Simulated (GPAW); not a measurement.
**EuCuBi: which magnetic order is lowest**

Does EuCuBi prefer parallel or opposed moments, or none?

Method: PBE with U = 6 eV on Eu f; plane waves with GPAW's PAW setups, scalar-relativistic, in GPAW 26.7.0.

### 1. The structure

It takes space group P6_3/mmc (No. 194, hexagonal). Conventional cell: a = 4.668 Å, b = 4.668 Å, c = 8.587 Å, α = 90.00°, β = 90.00°, γ = 120.00°. Nearest to Eu lie 6 Bi at 3.45 Å and 6 Cu at 3.45 Å. Cu has 3 Bi at 2.70 Å and 6 Eu at 3.45 Å nearest. Nearest to Bi lie 3 Cu at 2.70 Å and 6 Eu at 3.45 Å. Farther neighbours are not listed.

The cell comes from a database of computed structures and need not be the stable phase.

### 2. Start 1: ferro ++

The parallel start comes first: it fits the smallest cell, keeps the most symmetry and shows whether parallel moments form. A Hubbard U of customary size acts on the open shell; it was not fitted to this crystal.

Input file order1.py:

```python
import json
import numpy as np
from ase import Atoms
from ase.parallel import paropen, parprint
from gpaw import GPAW

atoms = Atoms(['Eu', 'Eu', 'Cu', 'Cu', 'Bi', 'Bi'],
    cell=[[4.66805217, 0.0, 0.0],
         [-2.33402608, 4.04265176, 0.0],
         [0.0, 0.0, 8.587256]],
    scaled_positions=[[0.0, 0.0, 0.5],
         [0.0, 0.0, 0.0],
         [0.33333333, 0.66666667, 0.75],
         [0.66666667, 0.33333333, 0.25],
         [0.66666667, 0.33333333, 0.75],
         [0.33333333, 0.66666667, 0.25]],
    pbc=True,
    magmoms=[7.0, 7.0, 0.0, 0.0, 0.0, 0.0])
atoms.calc = GPAW(mode={'name': 'pw', 'ecut': 700},
    xc='PBE',
    kpts={'size': (8, 8, 4), 'gamma': True},
    occupations={'name': 'fermi-dirac', 'width': 0.05},
    convergence={'density': 1e-05, 'energy': 1e-05},
    maxiter=200,
    setups={'Eu': ':f,6.0'},
    symmetry={'tolerance': 1e-4},
    txt='order1.txt')
e = atoms.get_potential_energy(force_consistent=True)
res = {'free_energy': e, 'energy_sigma0': atoms.get_potential_energy(), 'fermi_energy': atoms.calc.get_fermi_level()}
res['moments'] = atoms.get_magnetic_moments().tolist()
res['total'] = atoms.get_magnetic_moment()
parprint('site moments (muB):', np.round(res['moments'], 3))
parprint(f"total moment: {res['total']:.3f} muB")
parprint(f'free energy: {e:.6f} eV')
atoms.calc.write('order1.gpw')
with paropen('results.json', 'w') as f:
    json.dump(res, f)
```

The run is started by

```console
OMP_NUM_THREADS=1 mpirun -n 8 gpaw python order1.py > order1.log
```

Log:

```text
site moments (muB): [ 6.799  6.799 -0.015 -0.015 -0.029 -0.029]
total moment: 14.038 muB
free energy: -39.744317 eV

--- order1.txt ---
Input parameters:
  mode=PW(ecut=700),
  convergence={'density': 1e-05, 'energy': 1e-05},
  kpts=MonkhorstPack(size=(8, 8, 4), gamma=True),
  maxiter=200,
  occupations=Occupations(name='fermi-dirac', width=0.05),
  setups={'Eu': ':f,6.0'},
  symmetry=Symmetry(tolerance=0.0001),
  xc=XC(name='PBE')

Diagonalizing LCAO Hamiltonian
Converting LCAO to pw mode

         Cu   Bi

       Eu
         Bi
              Cu

       Eu

Atoms  # Å, Bohr magnetons
|   | symbol |         x |        y |        z |    initial magnetic moments |
|---|--------|-----------|----------|----------|-----------------------------|
| 0 |     Eu |  0.000000 | 0.000000 | 4.293628 | ( 0.0000,  0.0000,  7.0000) |
| 1 |     Eu |  0.000000 | 0.000000 | 0.000000 | ( 0.0000,  0.0000,  7.0000) |
| 2 |     Cu | -0.000000 | 2.695101 | 6.440442 | ( 0.0000,  0.0000,  0.0000) |
| 3 |     Cu |  2.334026 | 1.347551 | 2.146814 | ( 0.0000,  0.0000,  0.0000) |
| 4 |     Bi |  2.334026 | 1.347551 | 6.440442 | ( 0.0000,  0.0000,  0.0000) |
| 5 |     Bi | -0.000000 | 2.695101 | 2.146814 | ( 0.0000,  0.0000,  0.0000) |

Unit cell  # Å
| periodic |         x |        y |        z |  lengths |     angles |
|----------|-----------|----------|----------|----------|------------|
|      yes |  4.668052 | 0.000000 | 0.000000 | 4.668052 |  90.000000 |
|      yes | -2.334026 | 4.042652 | 0.000000 | 4.668052 |  90.000000 |
|      yes |  0.000000 | 0.000000 | 8.587256 | 8.587256 | 120.000000 |

Number of symmetries: 12

BZ-sampling:
  Number of BZ points: 256
  Number of IBZ points: 35

  Monkhorst-Pack size: [8, 8, 4]
  Monkhorst-Pack shift: [0.0625, 0.0625, 0.125]

K-points  # in reciprocal-cell coordinates
|     |                                coordinates |     weight |
|-----|--------------------------------------------|------------|
|   0 | (  0.00000000,   0.00000000,   0.00000000) | 0.00390625 |
|   1 | (  0.00000000,   0.00000000,   0.25000000) | 0.00781250 |
|   2 | (  0.00000000,   0.00000000,   0.50000000) | 0.00390625 |
|   3 | (  0.12500000,   0.00000000,  -0.25000000) | 0.02343750 |
|   4 | (  0.12500000,   0.00000000,   0.00000000) | 0.02343750 |
|   5 | (  0.12500000,   0.00000000,   0.25000000) | 0.02343750 |
|   6 | (  0.12500000,   0.00000000,   0.50000000) | 0.02343750 |
|   7 | (  0.25000000,  -0.12500000,   0.00000000) | 0.02343750 |
|   8 | (  0.25000000,  -0.12500000,   0.25000000) | 0.04687500 |
|   9 | (  0.25000000,  -0.12500000,   0.50000000) | 0.02343750 |
| ... |                                            |            |
|  34 | (  0.50000000,   0.50000000,   0.50000000) | 0.01171875 |

Plane wave coefficients: 6848
Cutoff: 700.0 eV

Spin-components: 2 (collinear spins)
Bands:           64
Projectors:      40
Spin-degeneracy: 1
Datatype:        complex128

Parallelization:
  kpt:    8
  domain: 1
  band:   1

Density:
  Valence electrons: 86.0
  Components: 2
  Grid points: [30 30 54]
  Charge: 0.0  # |e|

Potential:
  Grid points: [30 30 54]

species:
  Eu:
    name:    Europium
    Z:       63.0
    valence: 17
    core:    46
    charge:  0.0  # [|e|]
    Hubbard: {U: 6.0,  # eV
              l: 3,
              scale: True}
    compensation charges:
      type: gauss
      rc: 0.35  # [Å]
      lmax: 2
    cutoffs:
      filter: 1.17  # [Å]
      core: 1.91  # [Å]
    projectors
    | kind |    occ | energy [eV] | rcut [Å] |
    |------|--------|-------------|----------|
    |   5s |  2.000 |     -44.666 |    1.164 |
    |   6s |  2.000 |      -3.623 |    1.164 |
    |   5p |  6.000 |     -23.775 |    1.164 |
    |   6p |  0.000 |      -1.197 |    1.164 |
    |   5d |  0.000 |      -1.557 |    1.164 |
    |   4f |  7.000 |      -2.712 |    1.164 |
    |    d |        |      25.654 |    1.164 |
    |    f |        |      24.500 |    1.164 |

    Using partial waves for Eu as LCAO basis

  Cu:
    name:    Copper
    Z:       29.0
    valence: 11
    core:    18
    charge:  0.0  # [|e|]
    compensation charges:
      type: gauss
      rc: 0.33  # [Å]
      lmax: 2
    cutoffs:
      filter: 2.06  # [Å]
      core: 2.43  # [Å]
    projectors
    | kind |    occ | energy [eV] | rcut [Å] |
    |------|--------|-------------|----------|
    |   4s |  1.000 |      -4.609 |    1.164 |
    |   4p |  0.000 |      -0.698 |    1.164 |
    |   3d | 10.000 |      -5.039 |    1.058 |
    |    s |        |      22.603 |    1.164 |
    |    p |        |      26.513 |    1.164 |
    |    d |        |      22.172 |    1.058 |

    Using partial waves for Cu as LCAO basis

  Bi:
    name:    Bismuth
    Z:       83.0
    valence: 15
    core:    68
    charge:  0.0  # [|e|]
    compensation charges:
      type: gauss
      rc: 0.38  # [Å]
      lmax: 2
    cutoffs:
      filter: 2.23  # [Å]
      core: 2.33  # [Å]
    projectors
    | kind |    occ | energy [eV] | rcut [Å] |
    |------|--------|-------------|----------|
    |   6s |  2.000 |     -14.385 |    1.286 |
    |   6p |  3.000 |      -4.580 |    1.275 |
    |   5d | 10.000 |     -27.119 |    1.349 |
    |    s |        |      12.827 |    1.286 |
    |    p |        |      22.631 |    1.275 |
    |    d |        |       0.093 |    1.349 |

    Using partial waves for Bi as LCAO basis

Reference energy: -1849901.292811  # eV

eigensolver:
  PPCG
  Converge bands: occupied
  niter=2

density mixing:
  MSR1-Mixer
  Pratt-step length: 0.05
  Maximum mixing coefficient: 0.75
  Old densities: 10
  SVD Regularization: 0.005
  Good broyden scale: 1.0
  Trust region scale: 1.0
  Backstep threshold: 4.0
  History deletion threshold: 6.0
  Fourier metric: weight=20.0, sigma=0.015

occupation numbers:
  Fermi-Dirac:
    width: 0.0500  # eV

poisson solver:
  ecut: 5600.0  # eV

xc functional:
  name: PBE with 2 nearest neighbor stencil

convergence criteria:
- Maximum integral of absolute [dens]ity change: 1e-05 electrons / valence electron
- Maximum [total energy] change in last 3 cyles: 1e-05 eV / valence electron
- Maximum integral of absolute [eigenst]ate change: 4e-08 eV^2 / valence electron
maximum number of iterations: 200

SCF iterations
|iter     |      energy | eigst |  dens |  magmom |
|---------|-------------|-------|-------|---------|
|iter:   1|       0s |  -41.708718 | +0.52 |       | +14.0181|
|iter:   2|       5s |  -40.462431 | -0.84 | -1.21 | +14.0207|
|iter:   3|      11s |  -39.819682 | -0.97 | -1.34 | +14.0208|
|iter:   4|      17s |  -39.734483 | -1.48 | -1.53 | +14.0240|
|iter:   5|      23s |  -39.740896 | -1.94 | -1.79 | +14.0317|
|iter:   6|      28s |  -39.741123 | -2.52 | -2.19 | +14.0367|
|iter:   7|      34s |  -39.742538 | -3.13 | -2.71 | +14.0381|
|iter:   8|      40s |  -39.742591 | -3.98 | -3.29 | +14.0381|
|iter:   9|      45s |  -39.742598c| -4.79 | -3.86 | +14.0381|
|iter:  10|      51s |  -39.742606c| -5.33 | -4.18 | +14.0381|
|iter:  11|      57s |  -39.742606c| -6.26 | -4.55 | +14.0381|
|iter:  12|      62s |  -39.742607c| -6.69 | -4.87 | +14.0381|
|iter:  13|      65s |  -39.742607c| -7.65c| -5.38c| +14.0382|

Converged in 13 steps
Energy contributions relative to reference atoms: (reference = -1849901.292811)

Energy contributions:
  Kinetic:          91.060052
  Coulomb:         -78.858067
  Zero:             -4.073334
  External:          0.000000
  Xc:              -47.869547
  Entropy:          -0.003421
  Spinorbit:         0.000000
  ----------------------------
  Free energy:     -39.744317
  Extrapolated:    -39.742607

dipole moment: (-25.573836, -44.295183, -47.045122)  # |e|*Ang

Total magnetic moment: (0.000000, 0.000000, 14.038152)

Local magnetic moments
|        x |        y |         z |
|----------|----------|-----------|
| 0.000000 | 0.000000 |  6.798797 |  # Eu   0
| 0.000000 | 0.000000 |  6.798795 |  # Eu   1
| 0.000000 | 0.000000 | -0.015107 |  # Cu   2
| 0.000000 | 0.000000 | -0.015107 |  # Cu   3
| 0.000000 | 0.000000 | -0.029291 |  # Bi   4
| 0.000000 | 0.000000 | -0.029291 |  # Bi   5

Fermi level: 7.463
Eigenvalues  # (at kpt = [0.000, 0.000, 0.000])
| band index |      eig [eV] | occ [0-1] |      eig [eV] | occ [0-1] |
|------------|---------------|-----------|---------------|-----------|
|          0 |       -32.971 |     1.000 |       -29.812 |     1.000 |
|        ... |               |           |               |           |
|         34 |         5.678 |     1.000 |         7.499 |     0.323 |
|         35 |         5.718 |     1.000 |         7.750 |     0.003 |
|         36 |         5.727 |     1.000 |         7.751 |     0.003 |
|         37 |         5.736 |     1.000 |         7.751 |     0.003 |
|         38 |         5.736 |     1.000 |         8.595 |     0.000 |
|         39 |         5.762 |     1.000 |         9.282 |     0.000 |
|         40 |         5.762 |     1.000 |         9.282 |     0.000 |
|         41 |         5.762 |     1.000 |        10.245 |     0.000 |
|         42 |         5.763 |     1.000 |        10.245 |     0.000 |
|         43 |         5.776 |     1.000 |        11.493 |     0.000 |
|         44 |         5.776 |     1.000 |        11.560 |     0.000 |
|         45 |         6.670 |     1.000 |        11.560 |     0.000 |
|         46 |         6.670 |     1.000 |        11.872 |     0.000 |
|         47 |         7.092 |     0.999 |        11.872 |     0.000 |
|         48 |         7.344 |     0.914 |        12.605 |     0.000 |
|        ... |               |           |               |           |
|         63 |        12.535 |     0.000 |        16.700 |     0.000 |

No gap
No difference between direct/indirect transitions
```

The job ended after 83 s (8 MPI ranks of AMD EPYC 7R32 (Zen 2), shared host; peak memory 3.2 GiB; 11 min of CPU time).

Spin moment in the augmentation sphere by atom:

```tsv
atom	spin moment in the augmentation sphere (μB)
Eu1	6.80
Eu2	6.80
Cu3	-0.02
Cu4	-0.02
Bi5	-0.03
Bi6	-0.03
```

Read from the output:

- magnetization: 14.04 μB
- final state: ferromagnetic

After 13 cycles the largest moment stands at 6.80 μB.

### 3. Order 2, typed as antiferro +-

Another pattern of signs weighs the neighbour shells otherwise.

order2.py is the script of step 2 with these lines changed:

```diff
@@ -17,3 +17,3 @@
     pbc=True,
-    magmoms=[7.0, 7.0, 0.0, 0.0, 0.0, 0.0])
+    magmoms=[7.0, -7.0, 0.0, 0.0, 0.0, 0.0])
 atoms.calc = GPAW(mode={'name': 'pw', 'ecut': 700},
@@ -26,3 +26,3 @@
     symmetry={'tolerance': 1e-4},
-    txt='order1.txt')
+    txt='order2.txt')
 e = atoms.get_potential_energy(force_consistent=True)
@@ -34,3 +34,3 @@
 parprint(f'free energy: {e:.6f} eV')
-atoms.calc.write('order1.gpw')
+atoms.calc.write('order2.gpw')
 with paropen('results.json', 'w') as f:
```

The run is started by

```console
OMP_NUM_THREADS=1 mpirun -n 8 gpaw python order2.py > order2.log
```

Log:

```text
site moments (muB): [ 6.805 -6.805  0.     0.     0.     0.   ]
total moment: -0.000 muB
free energy: -39.747161 eV

--- order2.txt ---
Input parameters:
  mode=PW(ecut=700),
  convergence={'density': 1e-05, 'energy': 1e-05},
  kpts=MonkhorstPack(size=(8, 8, 4), gamma=True),
  maxiter=200,
  occupations=Occupations(name='fermi-dirac', width=0.05),
  setups={'Eu': ':f,6.0'},
  symmetry=Symmetry(tolerance=0.0001),
  xc=XC(name='PBE')

Diagonalizing LCAO Hamiltonian
Converting LCAO to pw mode

         Cu   Bi

       Eu
         Bi
              Cu

       Eu

Atoms  # Å, Bohr magnetons
|   | symbol |         x |        y |        z |    initial magnetic moments |
|---|--------|-----------|----------|----------|-----------------------------|
| 0 |     Eu |  0.000000 | 0.000000 | 4.293628 | ( 0.0000,  0.0000,  7.0000) |
| 1 |     Eu |  0.000000 | 0.000000 | 0.000000 | ( 0.0000,  0.0000, -7.0000) |
| 2 |     Cu | -0.000000 | 2.695101 | 6.440442 | ( 0.0000,  0.0000,  0.0000) |
| 3 |     Cu |  2.334026 | 1.347551 | 2.146814 | ( 0.0000,  0.0000,  0.0000) |
| 4 |     Bi |  2.334026 | 1.347551 | 6.440442 | ( 0.0000,  0.0000,  0.0000) |
| 5 |     Bi | -0.000000 | 2.695101 | 2.146814 | ( 0.0000,  0.0000,  0.0000) |

Unit cell  # Å
| periodic |         x |        y |        z |  lengths |     angles |
|----------|-----------|----------|----------|----------|------------|
|      yes |  4.668052 | 0.000000 | 0.000000 | 4.668052 |  90.000000 |
|      yes | -2.334026 | 4.042652 | 0.000000 | 4.668052 |  90.000000 |
|      yes |  0.000000 | 0.000000 | 8.587256 | 8.587256 | 120.000000 |

Number of symmetries: 12

BZ-sampling:
  Number of BZ points: 256
  Number of IBZ points: 35

  Monkhorst-Pack size: [8, 8, 4]
  Monkhorst-Pack shift: [0.0625, 0.0625, 0.125]

Plane wave coefficients: 6848
Cutoff: 700.0 eV

Spin-components: 2 (collinear spins)
Bands:           56
Projectors:      40
Spin-degeneracy: 1
Datatype:        complex128

Parallelization:
  kpt:    8
  domain: 1
  band:   1

Density:
  Valence electrons: 86.0
  Components: 2
  Grid points: [30 30 54]
  Charge: 0.0  # |e|

Potential:
  Grid points: [30 30 54]

[... setups left out ...]
Reference energy: -1849901.292811  # eV

eigensolver:
  PPCG
  Converge bands: occupied
  niter=2

density mixing:
  MSR1-Mixer
  Pratt-step length: 0.05
  Maximum mixing coefficient: 0.75
  Old densities: 10
  SVD Regularization: 0.005
  Good broyden scale: 1.0
  Trust region scale: 1.0
  Backstep threshold: 4.0
  History deletion threshold: 6.0
  Fourier metric: weight=20.0, sigma=0.015

occupation numbers:
  Fermi-Dirac:
    width: 0.0500  # eV

poisson solver:
  ecut: 5600.0  # eV

xc functional:
  name: PBE with 2 nearest neighbor stencil

convergence criteria:
- Maximum integral of absolute [dens]ity change: 1e-05 electrons / valence electron
- Maximum [total energy] change in last 3 cyles: 1e-05 eV / valence electron
- Maximum integral of absolute [eigenst]ate change: 4e-08 eV^2 / valence electron
maximum number of iterations: 200

SCF iterations
|iter     |      energy | eigst |  dens |  magmom |
|---------|-------------|-------|-------|---------|
|iter:   1|       0s |  -41.689485 | +0.79 |       |  +0.0000|
|iter:   2|       5s |  -40.445545 | -0.60 | -1.22 |  +0.0000|
|iter:   3|      10s |  -39.830569 | -0.91 | -1.35 |  -0.0000|
|iter:   4|      15s |  -39.739649 | -1.35 | -1.54 |  -0.0000|
|iter:   5|      20s |  -39.747357 | -1.73 | -1.81 |  -0.0000|
|iter:   6|      25s |  -39.743603 | -2.30 | -2.16 |  -0.0000|
|iter:   7|      30s |  -39.745037 | -2.87 | -2.70 |  +0.0000|
|iter:   8|      35s |  -39.745058 | -3.65 | -3.22 |  -0.0000|
|iter:   9|      40s |  -39.745063c| -4.31 | -3.72 |  +0.0000|
|iter:  10|      45s |  -39.745073c| -4.76 | -4.12 |  -0.0000|
|iter:  11|      50s |  -39.745074c| -5.54 | -4.43 |  +0.0000|
|iter:  12|      55s |  -39.745075c| -6.03 | -4.69 |  -0.0000|
|iter:  13|      60s |  -39.745075c| -6.82 | -5.25c|  +0.0000|
|iter:  14|      64s |  -39.745075c| -7.83c| -5.51c|  -0.0000|

Converged in 14 steps
Energy contributions relative to reference atoms: (reference = -1849901.292811)

Energy contributions:
  Kinetic:          91.346666
  Coulomb:         -79.084290
  Zero:             -4.076135
  External:          0.000000
  Xc:              -47.929230
  Entropy:          -0.004172
  Spinorbit:         0.000000
  ----------------------------
  Free energy:     -39.747161
  Extrapolated:    -39.745075

dipole moment: (-25.572623, -44.293081, -47.042887)  # |e|*Ang

Total magnetic moment: (0.000000, 0.000000, -0.000000)

Local magnetic moments
|        x |        y |         z |
|----------|----------|-----------|
| 0.000000 | 0.000000 |  6.804635 |  # Eu   0
| 0.000000 | 0.000000 | -6.804635 |  # Eu   1
| 0.000000 | 0.000000 |  0.000000 |  # Cu   2
| 0.000000 | 0.000000 |  0.000000 |  # Cu   3
| 0.000000 | 0.000000 |  0.000000 |  # Bi   4
| 0.000000 | 0.000000 |  0.000000 |  # Bi   5

Fermi level: 7.525
Eigenvalues  # (at kpt = [0.000, 0.000, 0.000])
| band index |      eig [eV] | occ [0-1] |      eig [eV] | occ [0-1] |
|------------|---------------|-----------|---------------|-----------|
|          0 |       -32.964 |     1.000 |       -32.964 |     1.000 |
|        ... |               |           |               |           |
|         34 |         5.721 |     1.000 |         5.721 |     1.000 |
|         35 |         5.757 |     1.000 |         5.757 |     1.000 |
|         36 |         5.757 |     1.000 |         5.757 |     1.000 |
|         37 |         5.771 |     1.000 |         5.771 |     1.000 |
|         38 |         6.726 |     1.000 |         6.726 |     1.000 |
|         39 |         6.726 |     1.000 |         6.726 |     1.000 |
|         40 |         6.971 |     1.000 |         6.971 |     1.000 |
|         41 |         7.424 |     0.881 |         7.424 |     0.881 |
|         42 |         7.801 |     0.004 |         7.801 |     0.004 |
|         43 |         7.868 |     0.001 |         7.868 |     0.001 |
|         44 |         7.868 |     0.001 |         7.868 |     0.001 |
|         45 |         8.324 |     0.000 |         8.324 |     0.000 |
|         46 |         9.022 |     0.000 |         9.022 |     0.000 |
|         47 |         9.022 |     0.000 |         9.022 |     0.000 |
|         48 |         9.920 |     0.000 |         9.920 |     0.000 |
|         49 |         9.920 |     0.000 |         9.920 |     0.000 |
|        ... |               |           |               |           |
|         55 |        12.141 |     0.000 |        12.141 |     0.000 |

No gap
No difference between direct/indirect transitions
```

Wall time 78 s (8 MPI ranks); peak memory 3.2 GiB.

Spin moment in the augmentation sphere by atom:

```tsv
atom	spin moment in the augmentation sphere (μB)
Eu1	6.80
Eu2	-6.80
Cu3	0.00
Cu4	0.00
Bi5	0.00
Bi6	0.00
```

Read from the output:

```yaml
magnetization: 0 μB
final_state: antiferromagnetic
```

It lies 1.42 meV a seeded atom under the first start, and its largest moment is 6.80 μB against 6.80 μB.

[end of part 1 of 2]

[Logs and program files are shortened in this print: banners, set-up blocks, solver, clock and traceback lines can be left out without a mark of their own.]

[Logs are printed without paths, hosts, clocks, repeated set-up lines and the standing remarks that a program may print on its own settings, such as how far it seeks lower states.]

[Hosts, paths, dates, database ids (printed as entryN), source tags and the programs' standing remarks are cut or masked in the printed files.]

[Where a cell is said to come from a database of computed structures, the database is the Materials Project.]
